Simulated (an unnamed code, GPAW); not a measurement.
# Dielectric function and optical constants of BaHg2N2 (model structure)

Aim: the dielectric function of BaHg2N2 (model structure), and the optical constants that follow from it. The cell was made here by substitution or stacking, whether or not such a phase is known. It was built so: All Cd replaced by Hg and P replaced by N in the P-3m1 structure of BaCd2P2. The cell is first relaxed with the unnamed code.

Method: DFT, RPBE, plane-wave PAW (GPAW data sets), scalar-relativistic, RPA, optical limit, in GPAW 26.7.0.

Most raw output is cut from this account.

### Step 1. The structure

Symmetry: P-3m1, No. 164, trigonal system. The conventional cell has a = 3.903 Å, b = 3.903 Å, c = 6.697 Å, α = 90.00°, β = 90.00°, γ = 120.00°. Nearest to Hg lie 4 N at 2.35 to 2.42 Å. Nearest to Ba lie 6 N at 2.88 Å. N has 4 Hg at 2.35 to 2.42 Å and 3 Ba at 2.88 Å nearest. All Cd replaced by Hg and P replaced by N in the P-3m1 structure of BaCd2P2. Farther neighbours and most contacts between anions are not listed.

### Step 2. Relaxation

Spectra hang on bond lengths, so the cell is first brought to its minimum.

This step: DFT, RPBE, plane-wave PAW, default files, scalar-relativistic, relaxation (unnamed code).

Contents of input.yaml:

```yaml
crystal:
  lattice:
    - [3.9025087308, 2.9e-09, 0.0]
    - [-1.9512543679, 3.3796716979, 0.0]
    - [0.0, 0.0, 6.6972471]
  atoms:
    - { symbol: Hg, position: [0.3333333333, 0.6666666667, 0.63031196] }
    - { symbol: Hg, position: [0.6666666667, 0.3333333333, 0.36968804] }
    - { symbol: Ba, position: [0.0, 0.0, 0.0] }
    - { symbol: "N", position: [0.3333333333, 0.6666666667, 0.26842855] }
    - { symbol: "N", position: [0.6666666667, 0.3333333333, 0.73157145] }
kpoints:
  mp_grid: { grid: [7, 7, 4] }
scf:
  occupations: { method: fermi_dirac, width: 0.05 }
hamiltonian:
  xc: rpbe
output:
  forces: true
  stress: true
relax:
  f_tol: 0.02
  max_steps: 50
  cell: {}
```

Command:

```sh
dft run input.yaml --threads 1 --pin off --max-ram 4096MiB --backend cpu --events-out ev --progress --plain --runs-dir out
```

The job ended after 53 s (1 thread of Arm Neoverse V1, shared host; peak memory 0.41 GiB).

The steps of the relaxation:

```
step  energy less that of the first step (eV)  largest force component (eV/Å)  pressure (GPa)  volume (Å³)
   1                                   0.0000                          1.1620           13.02        88.33
   2                                  -0.5448                          0.3208           -0.60       100.92
   3                                  -0.5762                          0.1444            0.02        99.69
   4                                  -0.5826                          0.1253           -1.01       100.99
   5                                  -0.5909                          0.0431           -0.13        99.70
   6                                  -0.5920                          0.0200           -0.01        99.56
   7                                  -0.5922                          0.0004            0.00        99.57
  8*                                  -0.6151                          0.0017            0.29        99.57
   9                                  -0.6152                          0.0011            0.02        99.99
  10                                  -0.6151                          0.0003            0.00       100.03
 11*                                  -0.6157                          0.0002            0.00       100.03
```

Relaxation steps marked * repeat the geometry before them on a plane-wave basis chosen anew for their cell, so energy and pressure can jump there.

Forces are held to the 12 operations that the run works with; a distortion that breaks them can't arise in this run.

```
conventional cell, symmetrised  before  after   change
                         a (Å)   3.903  4.029   +3.2 %
                         b (Å)   3.903  4.029   +3.2 %
                         c (Å)   6.697  7.117   +6.3 %
              volume (Å³/atom)   17.67  20.01  +13.2 %
```

The atoms that moved most (Å, as changes of fractional coordinates times the final cell):

```
atom     dx     dy      dz  length
  N5  0.000  0.000   0.159   0.159
  N4  0.000  0.000  -0.159   0.159
 Hg1  0.000  0.000   0.112   0.112
 Hg2  0.000  0.000  -0.112   0.112
```

Final coordinates:

```
Hg Ba N
1.0
     4.02850    0.00000    0.00000
    -2.01425    3.48879    0.00000
     0.00000    0.00000    7.11711
Hg Ba N
2 1 2
Direct
  0.33333 0.66667 0.64600
  0.66667 0.33333 0.35400
  0.00000 0.00000 0.00000
  0.33333 0.66667 0.24606
  0.66667 0.33333 0.75394
```

The relaxation ends with a largest force component of 2.0e-4 eV/Å and a pressure of 0.00 GPa.

### Step 3. Ground state

First the ground state: is it a metal or has it a gap?

This step: DFT, RPBE, plane-wave PAW (GPAW data sets), scalar-relativistic, ground state (GPAW 26.7.0).

Contents of gs.py:

```python
from ase import Atoms
from ase.dft.bandgap import bandgap
from gpaw import GPAW, PW, FermiDirac

atoms = Atoms(['Hg', 'Hg', 'Ba', 'N', 'N'],
              cell=[[4.028504618401, 0.000000003001, 0.000000000000],
                    [-2.014252311800, 3.488787337298, 0.000000000000],
                    [0.000000000000, 0.000000000000, 7.117113392900]],
              scaled_positions=[[0.333333333333, 0.666666666667, 0.646002892200],
                                [0.666666666667, 0.333333333333, 0.353997107800],
                                [0.000000000000, 1.000000000000, 1.000000000000],
                                [0.333333333333, 0.666666666667, 0.246058025000],
                                [0.666666666667, 0.333333333333, 0.753941975000]],
              pbc=[True, True, True])
atoms.calc = GPAW(mode=PW(400), xc='RPBE', kpts={'size': (7, 7, 3), 'gamma': True},
                  occupations=FermiDirac(0.05), maxiter=150, txt='gs.txt')
print('energy (eV)', atoms.get_potential_energy())
print('Fermi level (eV)', atoms.calc.get_fermi_level())
print('valence electrons', atoms.calc.get_number_of_electrons())
print('gap (eV)', bandgap(atoms.calc, output=None)[0])
print('direct gap (eV)', bandgap(atoms.calc, direct=True, output=None)[0])
atoms.calc.write('gs.gpw')
```

Command:

```sh
OMP_NUM_THREADS=1 python gs.py
```

This step gave:

- energy: -12.75 eV
- Fermi energy: 7.095 eV
- electrons: 56

There are states at the Fermi level within the smearing, so the occupations stay smeared and the carriers get a Drude term.

### Step 4. Bands for the response

At the fixed density, many empty bands are solved on the mesh of the response, since the spectrum sums over them.

This step: DFT, RPBE, plane-wave PAW (GPAW data sets), scalar-relativistic, bands at fixed density (GPAW 26.7.0).

Contents of nscf.py:

```python
from ase.dft.bandgap import bandgap
from gpaw import GPAW, FermiDirac

calc = GPAW('gs.gpw').fixed_density(kpts={'size': (12, 12, 6), 'gamma': True}, nbands=68, convergence={'bands': 62},
                                    occupations=FermiDirac(0.05), txt='nscf.txt')
print('gap (eV)', bandgap(calc, output=None)[0])
print('direct gap (eV)', bandgap(calc, direct=True, output=None)[0])
print('top band over the Fermi level (eV)', min(calc.get_eigenvalues(kpt=k)[61] for k in range(len(calc.get_ibz_k_points()))) - calc.get_fermi_level())
calc.write('full.gpw', mode='all')
```

Command:

```sh
OMP_NUM_THREADS=1 python nscf.py
```

### Step 5. Dielectric function, RPA

Local fields let the induced charge screen the field inside the cell, which as a rule lowers ε, most along directions where the density is uneven.

This step: DFT, RPBE, plane-wave PAW (GPAW data sets), scalar-relativistic, RPA, optical limit (GPAW 26.7.0).

Contents of df.py:

```python
from gpaw.response.df import DielectricFunction

df = DielectricFunction('full.gpw', frequencies={'type': 'nonlinear', 'domega0': 0.03, 'omega2': 8},
                        ecut=50,
                        eta=0.05,
                        nbands=62,
                        rate=0.1,
                        txt='df.txt')
for direction in ['x', 'z']:
    df.get_dielectric_function(xc='RPA', direction=direction, filename=f'df_{direction}.csv')
```

Command:

```sh
OMP_NUM_THREADS=1 python df.py
```

Some rows of df_x.csv (energy; Re and Im without local fields; Re and Im with them):

```text
0.000000, 205.811426, -0.000000, 204.789883, -0.000000
0.555532, 16.417985, 18.128011, 15.388332, 17.647882
1.143969, 10.165876, 14.045764, 9.259771, 13.535885
1.768324, 4.196268, 15.941456, 4.336273, 15.284727
2.431988, 6.025006, 7.276440, 5.330031, 6.797203
3.138794, 3.720248, 8.732679, 3.676508, 8.092107
3.893091, 1.827313, 8.275510, 2.125425, 8.335202
4.699832, 1.197112, 6.295204, 0.854471, 6.303446
5.564682, 0.178685, 5.533777, -0.305365, 4.956265
6.494155, 0.147663, 4.347636, -0.102736, 3.845667
7.495775, 0.203190, 5.076428, 0.103354, 4.092908
8.578281, -1.160243, 3.053005, -0.682024, 2.832753
9.751884, -0.714707, 1.553979, -0.779178, 1.673964
11.028587, -0.459178, 1.909075, -0.458300, 1.918078
12.422601, 0.254169, 1.172004, 0.008253, 1.078462
13.950874, 0.717667, 1.218960, 0.381100, 0.866444
15.633783, 0.582329, 1.663927, 0.692544, 0.907887
17.496047, 0.574859, 1.449645, 0.845295, 0.889530
19.567954, -0.284351, 1.095612, 0.572769, 0.870585
21.887015, -0.038284, 0.872895, 0.476040, 0.987342
```

The Im ε has structure finer than the step of the table below, so its rows give means over 1 eV, whole bins alone (the curve runs from 0.305 to 23.0 eV). Peaks (eV: height): E ∥ x 0.5: 18.2, 0.7: 17.9, 0.9: 19.1, 1.2: 13.8, 1.7: 15.9, 2.6: 9.88; E ∥ z 0.6: 14.5, 1.3: 10.7, 1.9: 14.1, 3.0: 8.47, 5.3: 7.48, 6.9: 6.17.

Sum at mesh points, not converged in k. Table of Im ε by photon energy; means over each step:

```
photon energy (eV)  E ∥ x  E ∥ z
                 1   14.1   8.71
                 2   9.65   8.61
                 3   7.76   6.41
                 4   7.68   4.91
                 5   5.88   5.89
                 6   4.43   4.92
                 7   3.72   5.39
                 8   3.48   3.43
                 9   2.52   2.78
                10   1.73   2.13
                11   1.76   1.73
                12   1.16   1.54
                13  0.937   1.04
                14  0.826  0.954
                15  0.819  0.896
                16  0.881  0.850
                17  0.856  0.906
                18   1.03  0.917
                19   1.05  0.837
                20  0.886  0.891
                21  0.963  0.928
                22  0.990  0.992
```

Values under 1 per cm are given as 1; sum at mesh points, not converged in k. The absorption coefficient by photon energy:

```
photon energy (eV)  E ∥ x (1/cm)  E ∥ z (1/cm)
             0.492         92904         41912
             1.010         1.7e5         98839
             1.486         2.4e5         1.7e5
             1.985         3.3e5         3.9e5
             2.508         3.7e5         3.1e5
             3.018         4.6e5         4.9e5
             3.510         4.9e5         4.8e5
             3.980         7.1e5         5.0e5
             4.516         8.3e5         4.3e5
             4.981         7.7e5         6.0e5
             5.515         9.0e5         9.0e5
             6.021         9.3e5         8.5e5
             6.494         9.2e5         7.8e5
             6.985         9.8e5         1.2e6
             7.496         1.1e6         1.2e6
             8.026         1.2e6         1.2e6
             8.516         1.2e6         1.1e6
             9.023         1.2e6         1.2e6
             9.483         1.2e6         1.2e6
            10.026         9.6e5         1.2e6
            10.519         9.3e5         1.1e6
            11.029         1.2e6         1.0e6
            11.479         1.1e6         1.1e6
            12.023         9.3e5         1.1e6
            12.504         9.1e5         1.1e6
            13.000         7.8e5         9.9e5
            13.512         8.3e5         7.8e5
            14.040         7.6e5         9.2e5
            14.493         7.3e5         7.9e5
            14.960         6.9e5         7.7e5
            15.536         7.0e5         8.3e5
            16.031         7.7e5         7.1e5
            16.541         7.5e5         8.0e5
            16.959         7.4e5         7.8e5
            17.496         7.7e5         9.5e5
            18.049         9.3e5         9.3e5
            18.504         1.0e6         8.7e5
            18.969         1.2e6         8.9e5
            19.447         9.8e5         8.7e5
            20.061         9.9e5         9.4e5
            20.438         9.7e5         9.8e5
            20.953         1.1e6         1.0e6
            21.482         1.2e6         1.2e6
            22.024         1.2e6         1.2e6
            22.440         1.2e6         1.3e6
            23.009         1.4e6         1.3e6
```

The reflectivity at normal incidence has structure finer than the step of the table below, so its rows give means over 0.5 eV, whole bins alone (the curve runs from 0.305 to 23.0 eV). Peaks (eV: height): E ∥ x 0.91: 48.1, 1.77: 45.3, 2.59: 36.3, 4.56: 35.5, 5.12: 36.0, 5.97: 31.0, 9.68: 34.1; E ∥ z 0.59: 44.6, 1.35: 37.8, 1.88: 42.8, 3.02: 33.2, 5.47: 34.6, 7.61: 37.5, 9.68: 29.9.

Sum at mesh points, not converged in k. Reflectivity at normal incidence against photon energy; means over each step:

```
photon energy (eV)  E ∥ x (%)  E ∥ z (%)
               1.0       42.7       35.2
               1.5       38.6       34.8
               2.0       36.4       36.2
               2.5       32.7       28.7
               3.0       31.3       28.7
               3.5       30.4       25.1
               4.0       34.0       25.1
               4.5       34.0       21.4
               5.0       32.6       27.1
               5.5       30.9       29.2
               6.0       27.9       25.5
               6.5       27.5       26.6
               7.0       26.1       31.5
               7.5       25.8       34.4
               8.0       29.1       32.7
               8.5       29.8       25.1
               9.0       26.7       25.9
               9.5       29.4       27.4
              10.0       23.4       25.5
              10.5       18.4       22.5
              11.0       24.6       21.5
              11.5       23.7       19.4
              12.0       19.4       20.0
              12.5       16.5       21.1
              13.0       13.3       17.8
              13.5       10.8       12.1
              14.0       8.60       11.2
              14.5       6.71       9.34
              15.0       5.95       7.55
              15.5       5.37       8.20
              16.0       5.83       6.00
              16.5       5.38       6.09
              17.0       4.90       5.44
              17.5       4.71       6.93
              18.0       5.94       6.85
              18.5       6.97       6.07
              19.0       8.76       5.39
              19.5       7.11       5.24
              20.0       6.42       5.73
              20.5       5.90       5.86
              21.0       6.43       6.01
              21.5       7.60       6.57
              22.0       8.15       7.19
              22.5       8.45       8.26
```

(Part 1 of 2 ends here.)

[Machine, clock and banner lines and Python warnings are left out of the logs.]

[Logs are printed without paths, hosts, clocks, repeated set-up lines and the standing remarks that a program may print on its own settings, such as how far it seeks lower states.]

[Hosts, paths, dates, database ids (printed as entryN), source tags and the programs' standing remarks are cut or masked in the printed files.]
